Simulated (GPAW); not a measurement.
**Ni K-edge XANES of NiS2 (Pnnm)**

Aim: the near-edge shape at the Ni K edge of NiS2 (Pnnm), and what the core hole does to it.

Main program and level: GPAW 26.7.0; X-ray absorption from dipole matrix elements to empty bands, plane-wave PAW LDA.

Most raw output is cut from this account.

## (1) Starting point

The structure is orthorhombic, space group Pnnm (No. 58). Conventional cell: a = 4.612 Å, b = 5.703 Å, c = 3.564 Å, α = 90.00°, β = 90.00°, γ = 90.00°. Ni has 6 S at 2.37 to 2.40 Å nearest. Nearest to S lie 1 S at 2.08 Å and 3 Ni at 2.37 to 2.40 Å. Farther neighbours and most contacts between anions are not listed.

As a file:

```xyz
6
Lattice="4.6123 0.0000 0.0000 0.0000 5.7034 0.0000 0.0000 0.0000 3.5642" Properties=species:S:1:pos:R:3 pbc="T T T"
Ni    0.0000    0.0000    0.0000
Ni    2.3061    2.8517    1.7821
S     1.4782    5.0761    1.7821
S     0.8279    2.2244    0.0000
S     3.7844    3.4790    0.0000
S     3.1340    0.6273    1.7821
```

## (2) Ground state of the crystal

A plain self-consistent run shows whether there is a gap and which moments survive; both decide the set-up of the core-hole run.

Contents of scf.py:

```python
import numpy as np
from ase import Atoms
from ase.parallel import parprint, paropen
from gpaw import GPAW, PW, FermiDirac, Mixer, MixerDif, setup_paths
from gpaw.test import gen
setup_paths.insert(0, '.')
gen('Ni', name='nch1s', xcname='LDA', corehole=(1, 0, 0), write_xml=True)
from gpaw.mpi import world
world.barrier()

atoms = Atoms('Ni2S4',
    cell=[[4.61226221, 0, 0],
     [0, 5.70340001, 0],
     [0, 0, 3.56422082]],
    scaled_positions=[[0, 0, 0],
     [0.5, 0.5, 0.5],
     [0.32050009, 0.89002037, 0.5],
     [0.17949991, 0.39002037, 0],
     [0.82050009, 0.60997963, 0],
     [0.67949991, 0.10997963, 0.5]],
    magmoms=[2.0, -2.0, 0.0, 0.0, 0.0, 0.0],
    pbc=True)
atoms.calc = calc = GPAW(legacy_gpaw=True, mode=PW(430, force_complex_dtype=True), xc='LDA', setups={0: 'nch1s'},
    kpts={'size': (4, 3, 5), 'gamma': True}, occupations=FermiDirac(0.05),
    charge=0, mixer=MixerDif(0.05, 8, 50), maxiter=150,
    convergence={'density': 0.0001, 'eigenstates': 1e-6}, txt='scf.txt')
energy = atoms.get_potential_energy() + calc.get_reference_energy()
ef = calc.get_fermi_level()
out = dict(energy=energy, fermi=ef, forces=atoms.get_forces().tolist(), magmoms=atoms.get_magnetic_moments().tolist())
parprint(f'all-electron energy {energy:.4f} eV, Fermi level {ef:.4f} eV')
ev = np.array([[calc.get_eigenvalues(k, s) for k in range(len(calc.get_ibz_k_points()))] for s in range(calc.get_number_of_spins())])
out['homo'], out['lumo'], out['counts'] = ev[ev < ef].max(), ev[ev > ef].min(), sorted(set((ev < ef).sum((0, 2)).tolist()))
out['filled'] = (ev[:, 0] < ef).sum(1).tolist()
import json
with paropen('out.json', 'w') as f:
    json.dump(out, f)
```

Command:

```console
$ OMP_NUM_THREADS=1 mpirun -n 4 gpaw python scf.py
```

Elapsed: 16 s, on 4 MPI ranks of Intel Xeon 6975P-C (Granite Rapids), shared host; peak memory 0.26 GiB.

The mesh shows no gap, so the system is treated as a metal and the core electron is put at the Fermi level (neutral cell).

## (3) Spectrum without a core hole, Ni atom 1

Without a hole the spectrum is the empty density of states of the right symmetry on the absorber, weighted by matrix elements. It needs only the small cell and serves as the baseline. The data set with a hole of occupation 0 only carries the core orbital.

The absorber has 2 S at 2.37 Å and 4 S at 2.40 Å (octahedral, site symmetry 2/m).

Contents of xas.py:

```python
import numpy as np
from ase import Atoms
from ase.parallel import parprint, paropen
from gpaw import GPAW, PW, FermiDirac, Mixer, MixerDif, setup_paths
from gpaw.test import gen
setup_paths.insert(0, '.')
gen('Ni', name='nch1s', xcname='LDA', corehole=(1, 0, 0), write_xml=True)
from gpaw.mpi import world
world.barrier()

atoms = Atoms('Ni2S4',
    cell=[[4.61226221, 0, 0],
     [0, 5.70340001, 0],
     [0, 0, 3.56422082]],
    scaled_positions=[[0, 0, 0],
     [0.5, 0.5, 0.5],
     [0.32050009, 0.89002037, 0.5],
     [0.17949991, 0.39002037, 0],
     [0.82050009, 0.60997963, 0],
     [0.67949991, 0.10997963, 0.5]],
    magmoms=[2.0, -2.0, 0.0, 0.0, 0.0, 0.0],
    pbc=True)
atoms.calc = calc = GPAW(legacy_gpaw=True, mode=PW(430, force_complex_dtype=True), xc='LDA', setups={0: 'nch1s'},
    kpts={'size': (5, 4, 7), 'gamma': True}, occupations=FermiDirac(0.1),
    charge=0, mixer=MixerDif(0.05, 8, 50), maxiter=150,
    convergence={'density': 0.0001, 'eigenstates': 1e-6}, txt='scf.txt')
energy = atoms.get_potential_energy() + calc.get_reference_energy()
ef = calc.get_fermi_level()
out = dict(energy=energy, fermi=ef, forces=atoms.get_forces().tolist(), magmoms=atoms.get_magnetic_moments().tolist())
parprint(f'all-electron energy {energy:.4f} eV, Fermi level {ef:.4f} eV')
ev = np.array([[calc.get_eigenvalues(k, s) for k in range(len(calc.get_ibz_k_points()))] for s in range(calc.get_number_of_spins())])
out['homo'], out['lumo'], out['counts'] = ev[ev < ef].max(), ev[ev > ef].min(), sorted(set((ev < ef).sum((0, 2)).tolist()))
out['filled'] = (ev[:, 0] < ef).sum(1).tolist()

from ase.units import Ha
from gpaw.xas import dipole_matrix_elements
nb = int(calc.get_number_of_electrons() / 2) + 69
top, nb = nb, nb + 8 + nb // 12
nscf = calc.fixed_density(kpts={'size': (4, 3, 5), 'gamma': True}, nbands=nb,
    convergence={'bands': top, 'eigenstates': 5e-3}, maxiter=60, txt='nscf.txt')
cell = atoms.cell.array
ops = [cell.T @ U.T @ np.linalg.inv(cell.T) for U in nscf.wfs.kd.symmetry.op_scc]
E = np.arange(-25, 34, 0.1)
fwhm = np.interp(E, [4, 25], [1.44, 3.5])
Y, X, zero, highest = 0, 0, 1e9, 1e9
for spin in range(nscf.get_number_of_spins()):
    wfs = nscf.wfs
    mine = wfs.bd.get_slice()  # this rank's bands
    A = dipole_matrix_elements(wfs.setups[0])
    eps = np.zeros((wfs.kd.nibzkpts, nb))
    d = np.zeros((3, A.shape[1], wfs.kd.nibzkpts, nb), complex)
    for kpt in wfs.kpt_u:
        if kpt.s == spin and 0 in kpt.P_ani:
            eps[kpt.k, mine] = kpt.eps_n * Ha
            d[:, :, kpt.k, mine] = (kpt.weight * wfs.nspins / 2) ** 0.5 * np.inner(A, kpt.P_ani[0])
    world.sum(eps)
    world.sum(d)
    T = np.einsum('amkn,bmkn->abkn', d, d.conj()).real
    T = sum(np.einsum('ai,ijkn,bj->abkn', R, T, R) for R in ops) / len(ops)
    empty = eps > ef
    zero, highest = min(zero, eps[empty].min()), min(highest, eps[:, top - 1].min())
    lines = [(eps, T, empty)] if spin == 0 else lines + [(eps, T, empty)]
for eps, T, empty in lines:
    f = np.einsum('aakn->akn', T).reshape(3, -1)
    x = eps.ravel() - zero
    w = np.interp(x, E, fwhm) / 2.35482
    g = np.exp(-0.5 * ((E[:, None] - x) / w) ** 2) / (w * (2 * np.pi) ** 0.5)
    Y = Y + (f * empty.ravel()) @ g.T
    X = X + (f * ~empty.ravel()) @ g.T
out.update(E=E.round(2).tolist(), xas=Y.tolist(), xes=X.tolist(), zero=zero, valid=highest - zero, nk=len(eps), nb=nb)
for i in range(0, len(E), 10):
    parprint(f'{E[i]:7.2f}', *(f'{v:10.3e}' for v in Y[:, i]))
import json
with paropen('out.json', 'w') as f:
    json.dump(out, f)
```

Command:

```console
$ OMP_NUM_THREADS=1 mpirun -n 4 gpaw python xas.py
```

Wall time 40 s (4 MPI ranks); peak memory 0.38 GiB.

The Ni K spectrum, Ni atom 1, no core hole (energy from the lowest empty level; intensity scaled to a mean of 1 over the first 20 eV; polarised curves are means over the symmetry-equivalent atoms):

| E (eV) | isotropic | ε ∥ x | ε ∥ y | ε ∥ z |
| --- | --- | --- | --- | --- |
| -2.0 | 0.00 | 0.00 | 0.00 | 0.00 |
| -1.5 | 0.00 | 0.00 | 0.00 | 0.00 |
| -1.0 | 0.01 | 0.01 | 0.01 | 0.02 |
| -0.5 | 0.05 | 0.05 | 0.05 | 0.06 |
| 0.0 | 0.12 | 0.11 | 0.12 | 0.13 |
| 0.5 | 0.15 | 0.13 | 0.15 | 0.17 |
| 1.0 | 0.14 | 0.13 | 0.13 | 0.15 |
| 1.5 | 0.13 | 0.16 | 0.11 | 0.13 |
| 2.0 | 0.13 | 0.18 | 0.09 | 0.13 |
| 2.5 | 0.11 | 0.15 | 0.07 | 0.10 |
| 3.0 | 0.07 | 0.10 | 0.04 | 0.06 |
| 3.5 | 0.08 | 0.11 | 0.05 | 0.07 |
| 4.0 | 0.17 | 0.22 | 0.14 | 0.15 |
| 4.5 | 0.33 | 0.38 | 0.35 | 0.26 |
| 5.0 | 0.56 | 0.58 | 0.67 | 0.42 |
| 5.5 | 0.86 | 0.85 | 0.99 | 0.73 |
| 6.0 | 1.22 | 1.21 | 1.21 | 1.25 |
| 6.5 | 1.58 | 1.56 | 1.34 | 1.86 |
| 7.0 | 1.78 | 1.72 | 1.37 | 2.24 |
| 7.5 | 1.72 | 1.66 | 1.36 | 2.15 |
| 8.0 | 1.53 | 1.51 | 1.38 | 1.71 |
| 8.5 | 1.38 | 1.40 | 1.48 | 1.25 |
| 9.0 | 1.31 | 1.37 | 1.57 | 0.98 |
| 9.5 | 1.28 | 1.40 | 1.54 | 0.88 |
| 10.0 | 1.24 | 1.44 | 1.44 | 0.85 |
| 10.5 | 1.20 | 1.41 | 1.34 | 0.84 |
| 11.0 | 1.16 | 1.33 | 1.26 | 0.88 |
| 11.5 | 1.14 | 1.25 | 1.20 | 0.95 |
| 12.0 | 1.13 | 1.19 | 1.15 | 1.05 |
| 12.5 | 1.13 | 1.14 | 1.10 | 1.16 |
| 13.0 | 1.13 | 1.08 | 1.05 | 1.25 |
| 13.5 | 1.13 | 1.02 | 1.02 | 1.34 |
| 14.0 | 1.14 | 0.98 | 1.02 | 1.41 |
| 14.5 | 1.15 | 0.97 | 1.06 | 1.43 |
| 15.0 | 1.17 | 0.99 | 1.13 | 1.41 |
| 15.5 | 1.20 | 1.06 | 1.21 | 1.34 |
| 16.0 | 1.25 | 1.17 | 1.31 | 1.27 |
| 16.5 | 1.30 | 1.30 | 1.38 | 1.23 |
| 17.0 | 1.34 | 1.39 | 1.41 | 1.22 |
| 17.5 | 1.35 | 1.43 | 1.38 | 1.24 |
| 18.0 | 1.35 | 1.43 | 1.34 | 1.29 |
| 18.5 | 1.36 | 1.41 | 1.31 | 1.36 |
| 19.0 | 1.38 | 1.39 | 1.31 | 1.44 |
| 19.5 | 1.40 | 1.37 | 1.33 | 1.51 |
| 20.0 | 1.41 | 1.33 | 1.33 | 1.55 |
| 20.5 | 1.38 | 1.29 | 1.32 | 1.54 |
| 21.0 | 1.34 | 1.26 | 1.29 | 1.46 |
| 21.5 | 1.29 | 1.26 | 1.26 | 1.37 |
| 22.0 | 1.27 | 1.28 | 1.25 | 1.28 |
| 22.5 | 1.27 | 1.32 | 1.27 | 1.22 |
| 23.0 | 1.28 | 1.35 | 1.31 | 1.19 |
| 23.5 | 1.30 | 1.37 | 1.34 | 1.18 |
| 24.0 | 1.29 | 1.38 | 1.34 | 1.16 |
| 24.5 | 1.27 | 1.35 | 1.32 | 1.13 |
| 25.0 | 1.22 | 1.31 | 1.27 | 1.10 |
| 25.5 | 1.18 | 1.24 | 1.21 | 1.09 |
| 26.0 | 1.14 | 1.16 | 1.15 | 1.10 |
| 26.5 | 1.11 | 1.08 | 1.12 | 1.13 |
| 27.0 | 1.10 | 1.02 | 1.10 | 1.18 |
| 27.5 | 1.10 | 0.98 | 1.11 | 1.23 |
| 28.0 | 1.12 | 0.96 | 1.12 | 1.27 |
| 28.5 | 1.13 | 0.96 | 1.13 | 1.28 |
| 29.0 | 1.13 | 0.98 | 1.14 | 1.26 |
| 29.5 | 1.12 | 0.99 | 1.15 | 1.22 |
| 30.0 | 1.11 | 1.01 | 1.15 | 1.15 |
| 30.5 | 1.09 | 1.03 | 1.16 | 1.08 |
| 31.0 | 1.08 | 1.05 | 1.17 | 1.01 |
| 31.5 | 1.07 | 1.07 | 1.18 | 0.96 |
| 32.0 | 1.07 | 1.08 | 1.19 | 0.94 |

Main maxima below 30 eV (height): 0.6 eV (0.15), 7.1 eV (1.79), 19.8 eV (1.41), 23.6 eV (1.30) and 28.9 eV (1.13). A K edge sees empty p states. The first eV above the zero hold little dipole weight, as the lowest empty bands are of d character; the main edge, of 4p character, rises through 0.6 near 5 eV above the zero.

The same matrix elements for filled bands give the Ni K emission of Ni atom 1 (ground-state approximation; energy from the lowest empty level, largest value 1):

| E (eV) | emission |
| --- | --- |
| -24.00 | 0.00 |
| -23.25 | 0.00 |
| -22.50 | 0.00 |
| -21.75 | 0.00 |
| -21.00 | 0.00 |
| -20.25 | 0.00 |
| -19.50 | 0.00 |
| -18.75 | 0.00 |
| -18.00 | 0.00 |
| -17.25 | 0.01 |
| -16.50 | 0.07 |
| -15.75 | 0.13 |
| -15.00 | 0.06 |
| -14.25 | 0.01 |
| -13.50 | 0.03 |
| -12.75 | 0.17 |
| -12.00 | 0.27 |
| -11.25 | 0.12 |
| -10.50 | 0.01 |
| -9.75 | 0.00 |
| -9.00 | 0.01 |
| -8.25 | 0.07 |
| -7.50 | 0.27 |
| -6.75 | 0.40 |
| -6.00 | 0.47 |
| -5.25 | 0.61 |
| -4.50 | 0.72 |
| -3.75 | 0.92 |
| -3.00 | 0.95 |
| -2.25 | 0.65 |
| -1.50 | 0.45 |
| -0.75 | 0.24 |
| 0.00 | 0.11 |
| 0.75 | 0.03 |
| 1.50 | 0.00 |
| 2.25 | 0.00 |
| 3.00 | 0.00 |

Emission maxima: -15.8 eV (0.13), -12.2 eV (0.27) and -3.4 eV (1.00).

## (4) Supercell without a hole, the energy reference

The photon energy needs a difference of total energies, so the cell and mesh of the coming hole run are first run without a hole.

Edit scf.py of step 2 so:

```diff
@@ -10,16 +10,22 @@
 
-atoms = Atoms('Ni2S4',
-    cell=[[4.61226221, 0, 0],
-     [0, 5.70340001, 0],
-     [0, 0, 3.56422082]],
+atoms = Atoms('Ni4S8',
+    cell=[[-4.61226221, 0, -3.56422082],
+     [4.61226221, 0, -3.56422082],
+     [0, -5.70340001, -3.56422082]],
     scaled_positions=[[0, 0, 0],
-     [0.5, 0.5, 0.5],
-     [0.32050009, 0.89002037, 0.5],
-     [0.17949991, 0.39002037, 0],
-     [0.82050009, 0.60997963, 0],
-     [0.67949991, 0.10997963, 0.5]],
-    magmoms=[2.0, -2.0, 0.0, 0.0, 0.0, 0.0],
+     [0.5, 0.5, 0],
+     [0.75, 0.25, 0.5],
+     [0.25, 0.75, 0.5],
+     [0.03476014, 0.35526023, 0.10997963],
+     [0.53476014, 0.85526023, 0.10997963],
+     [0.10526023, 0.28476014, 0.60997963],
+     [0.60526023, 0.78476014, 0.60997963],
+     [0.89473977, 0.71523986, 0.39002037],
+     [0.39473977, 0.21523986, 0.39002037],
+     [0.46523986, 0.14473977, 0.89002037],
+     [0.96523986, 0.64473977, 0.89002037]],
+    magmoms=[2.0, 2.0, -2.0, -2.0, 0.0, 0.0, 0.0, 0.0, 0.0, 0.0, 0.0, 0.0],
     pbc=True)
 atoms.calc = calc = GPAW(legacy_gpaw=True, mode=PW(430, force_complex_dtype=True), xc='LDA', setups={0: 'nch1s'},
-    kpts={'size': (4, 3, 5), 'gamma': True}, occupations=FermiDirac(0.05),
+    kpts={'size': (3, 3, 3), 'gamma': True}, occupations=FermiDirac(0.1),
     charge=0, mixer=MixerDif(0.05, 8, 50), maxiter=150,
```

Command:

```console
$ OMP_NUM_THREADS=1 mpirun -n 4 gpaw python scf.py
```

Elapsed: 57 s, on 4 MPI ranks; peak memory 0.34 GiB.

Reference energy: -251873.697 eV with the cores included.

## (5) Spectrum with XCH, Ni atom 1

The holes are 5.8 Å apart. In GPAW the data set carries the hole's charge, so charge=0 means a charged cell and charge=-1 a neutral one. The excited electron is kept in the cell, where it fills the lowest empty states and screens the hole. After the field has converged, empty bands are computed with the density fixed and the dipole matrix elements are summed.

Edit xas.py of step 3 so:

```diff
@@ -6,3 +6,3 @@
 setup_paths.insert(0, '.')
-gen('Ni', name='nch1s', xcname='LDA', corehole=(1, 0, 0), write_xml=True)
+gen('Ni', name='fch1s', xcname='LDA', corehole=(1, 0, 1), write_xml=True)
 from gpaw.mpi import world
@@ -10,17 +10,23 @@
 
-atoms = Atoms('Ni2S4',
-    cell=[[4.61226221, 0, 0],
-     [0, 5.70340001, 0],
-     [0, 0, 3.56422082]],
+atoms = Atoms('Ni4S8',
+    cell=[[-4.61226221, 0, -3.56422082],
+     [4.61226221, 0, -3.56422082],
+     [0, -5.70340001, -3.56422082]],
     scaled_positions=[[0, 0, 0],
-     [0.5, 0.5, 0.5],
-     [0.32050009, 0.89002037, 0.5],
-     [0.17949991, 0.39002037, 0],
-     [0.82050009, 0.60997963, 0],
-     [0.67949991, 0.10997963, 0.5]],
-    magmoms=[2.0, -2.0, 0.0, 0.0, 0.0, 0.0],
+     [0.5, 0.5, 0],
+     [0.75, 0.25, 0.5],
+     [0.25, 0.75, 0.5],
+     [0.03476014, 0.35526023, 0.10997963],
+     [0.53476014, 0.85526023, 0.10997963],
+     [0.10526023, 0.28476014, 0.60997963],
+     [0.60526023, 0.78476014, 0.60997963],
+     [0.89473977, 0.71523986, 0.39002037],
+     [0.39473977, 0.21523986, 0.39002037],
+     [0.46523986, 0.14473977, 0.89002037],
+     [0.96523986, 0.64473977, 0.89002037]],
+    magmoms=[2.0, 2.0, -2.0, -2.0, 0.0, 0.0, 0.0, 0.0, 0.0, 0.0, 0.0, 0.0],
     pbc=True)
-atoms.calc = calc = GPAW(legacy_gpaw=True, mode=PW(430, force_complex_dtype=True), xc='LDA', setups={0: 'nch1s'},
-    kpts={'size': (5, 4, 7), 'gamma': True}, occupations=FermiDirac(0.1),
-    charge=0, mixer=MixerDif(0.05, 8, 50), maxiter=150,
+atoms.calc = calc = GPAW(legacy_gpaw=True, mode=PW(430, force_complex_dtype=True), xc='LDA', setups={0: 'fch1s'},
+    kpts={'size': (3, 3, 3), 'gamma': True}, occupations=FermiDirac(0.1),
+    charge=-1, mixer=MixerDif(0.05, 8, 50), maxiter=150,
     convergence={'density': 0.0001, 'eigenstates': 1e-6}, txt='scf.txt')
@@ -36,5 +42,5 @@
 from gpaw.xas import dipole_matrix_elements
-nb = int(calc.get_number_of_electrons() / 2) + 69
+nb = int(calc.get_number_of_electrons() / 2) + 134
 top, nb = nb, nb + 8 + nb // 12
-nscf = calc.fixed_density(kpts={'size': (4, 3, 5), 'gamma': True}, nbands=nb,
+nscf = calc.fixed_density(kpts={'size': (4, 4, 4), 'gamma': True}, nbands=nb,
     convergence={'bands': top, 'eigenstates': 5e-3}, maxiter=60, txt='nscf.txt')
@@ -42,3 +48,3 @@
 ops = [cell.T @ U.T @ np.linalg.inv(cell.T) for U in nscf.wfs.kd.symmetry.op_scc]
-E = np.arange(-25, 34, 0.1)
+E = np.arange(-6, 34, 0.1)
 fwhm = np.interp(E, [4, 25], [1.44, 3.5])
```

Command:

```console
$ OMP_NUM_THREADS=1 mpirun -n 4 gpaw python xas.py
```

Elapsed: 2.7 min, on 4 MPI ranks; peak memory 0.75 GiB.

The Ni K spectrum, Ni atom 1, excited-electron core hole (neutral cell) (energy from the lowest empty level; intensity scaled to a mean of 1 over the first 20 eV; polarised curves are means over the symmetry-equivalent atoms):

| E (eV) | isotropic | ε ∥ x | ε ∥ y | ε ∥ z |
| --- | --- | --- | --- | --- |
| -2.00 | 0.00 | 0.00 | 0.00 | 0.00 |
| -1.25 | 0.01 | 0.00 | 0.01 | 0.01 |
| -0.50 | 0.05 | 0.04 | 0.05 | 0.07 |
| 0.25 | 0.13 | 0.10 | 0.14 | 0.15 |
| 1.00 | 0.13 | 0.12 | 0.14 | 0.13 |
| 1.75 | 0.13 | 0.18 | 0.11 | 0.12 |
| 2.50 | 0.11 | 0.15 | 0.08 | 0.11 |
| 3.25 | 0.07 | 0.09 | 0.04 | 0.06 |
| 4.00 | 0.19 | 0.24 | 0.15 | 0.16 |
| 4.75 | 0.49 | 0.54 | 0.55 | 0.39 |
| 5.50 | 0.96 | 0.95 | 1.10 | 0.84 |
| 6.25 | 1.56 | 1.54 | 1.39 | 1.74 |
| 7.00 | 1.88 | 1.82 | 1.45 | 2.38 |
| 7.75 | 1.68 | 1.64 | 1.48 | 1.93 |
| 8.50 | 1.39 | 1.47 | 1.52 | 1.18 |
| 9.25 | 1.25 | 1.37 | 1.53 | 0.85 |
| 10.00 | 1.20 | 1.34 | 1.44 | 0.82 |
| 10.75 | 1.17 | 1.32 | 1.29 | 0.89 |
| 11.50 | 1.11 | 1.23 | 1.13 | 0.98 |
| 12.25 | 1.10 | 1.12 | 1.04 | 1.14 |
| 13.00 | 1.12 | 1.05 | 1.03 | 1.29 |
| 13.75 | 1.12 | 0.98 | 1.06 | 1.32 |
| 14.50 | 1.13 | 0.95 | 1.12 | 1.32 |
| 15.25 | 1.18 | 1.01 | 1.16 | 1.35 |
| 16.00 | 1.23 | 1.16 | 1.20 | 1.31 |
| 16.75 | 1.26 | 1.31 | 1.24 | 1.22 |
| 17.50 | 1.29 | 1.40 | 1.29 | 1.19 |
| 18.25 | 1.33 | 1.40 | 1.33 | 1.25 |
| 19.00 | 1.34 | 1.33 | 1.34 | 1.37 |
| 19.75 | 1.32 | 1.22 | 1.30 | 1.43 |
| 20.50 | 1.25 | 1.14 | 1.23 | 1.39 |
| 21.25 | 1.20 | 1.14 | 1.18 | 1.28 |
| 22.00 | 1.18 | 1.21 | 1.15 | 1.18 |
| 22.75 | 1.19 | 1.28 | 1.16 | 1.12 |
| 23.50 | 1.20 | 1.31 | 1.19 | 1.10 |
| 24.25 | 1.17 | 1.27 | 1.19 | 1.06 |
| 25.00 | 1.11 | 1.17 | 1.15 | 1.02 |
| 25.75 | 1.05 | 1.05 | 1.09 | 1.00 |
| 26.50 | 1.01 | 0.95 | 1.06 | 1.02 |
| 27.25 | 1.00 | 0.89 | 1.05 | 1.08 |
| 28.00 | 1.01 | 0.87 | 1.04 | 1.13 |
| 28.75 | 1.02 | 0.89 | 1.04 | 1.14 |
| 29.50 | 1.02 | 0.92 | 1.04 | 1.09 |
| 30.25 | 1.00 | 0.95 | 1.04 | 1.00 |
| 31.00 | 0.98 | 0.96 | 1.04 | 0.93 |
| 31.75 | 0.96 | 0.96 | 1.02 | 0.89 |

Main maxima below 30 eV (height): 2.0 eV (0.14), 7.0 eV (1.88) and 18.9 eV (1.34). 

The total-energy difference is 8311.72 eV.

[end of part 1 of 2]

[Logs are printed without paths, hosts, clocks, repeated set-up lines and the standing remarks that a program may print on its own settings, such as how far it seeks lower states.]

[Hosts, paths, dates, database ids (printed as entryN), source tags and the programs' standing remarks are cut or masked in the printed files.]

[Lists of maxima count a maximum above −3 eV only where it reaches 4 % of the highest in the window and stands out from its surroundings by 2 % of it (1.5 % where it reaches 55 %); shoulders and weaker maxima are passed over, and of the rest the first, up to two pre-edge ones and the few strongest are named.]
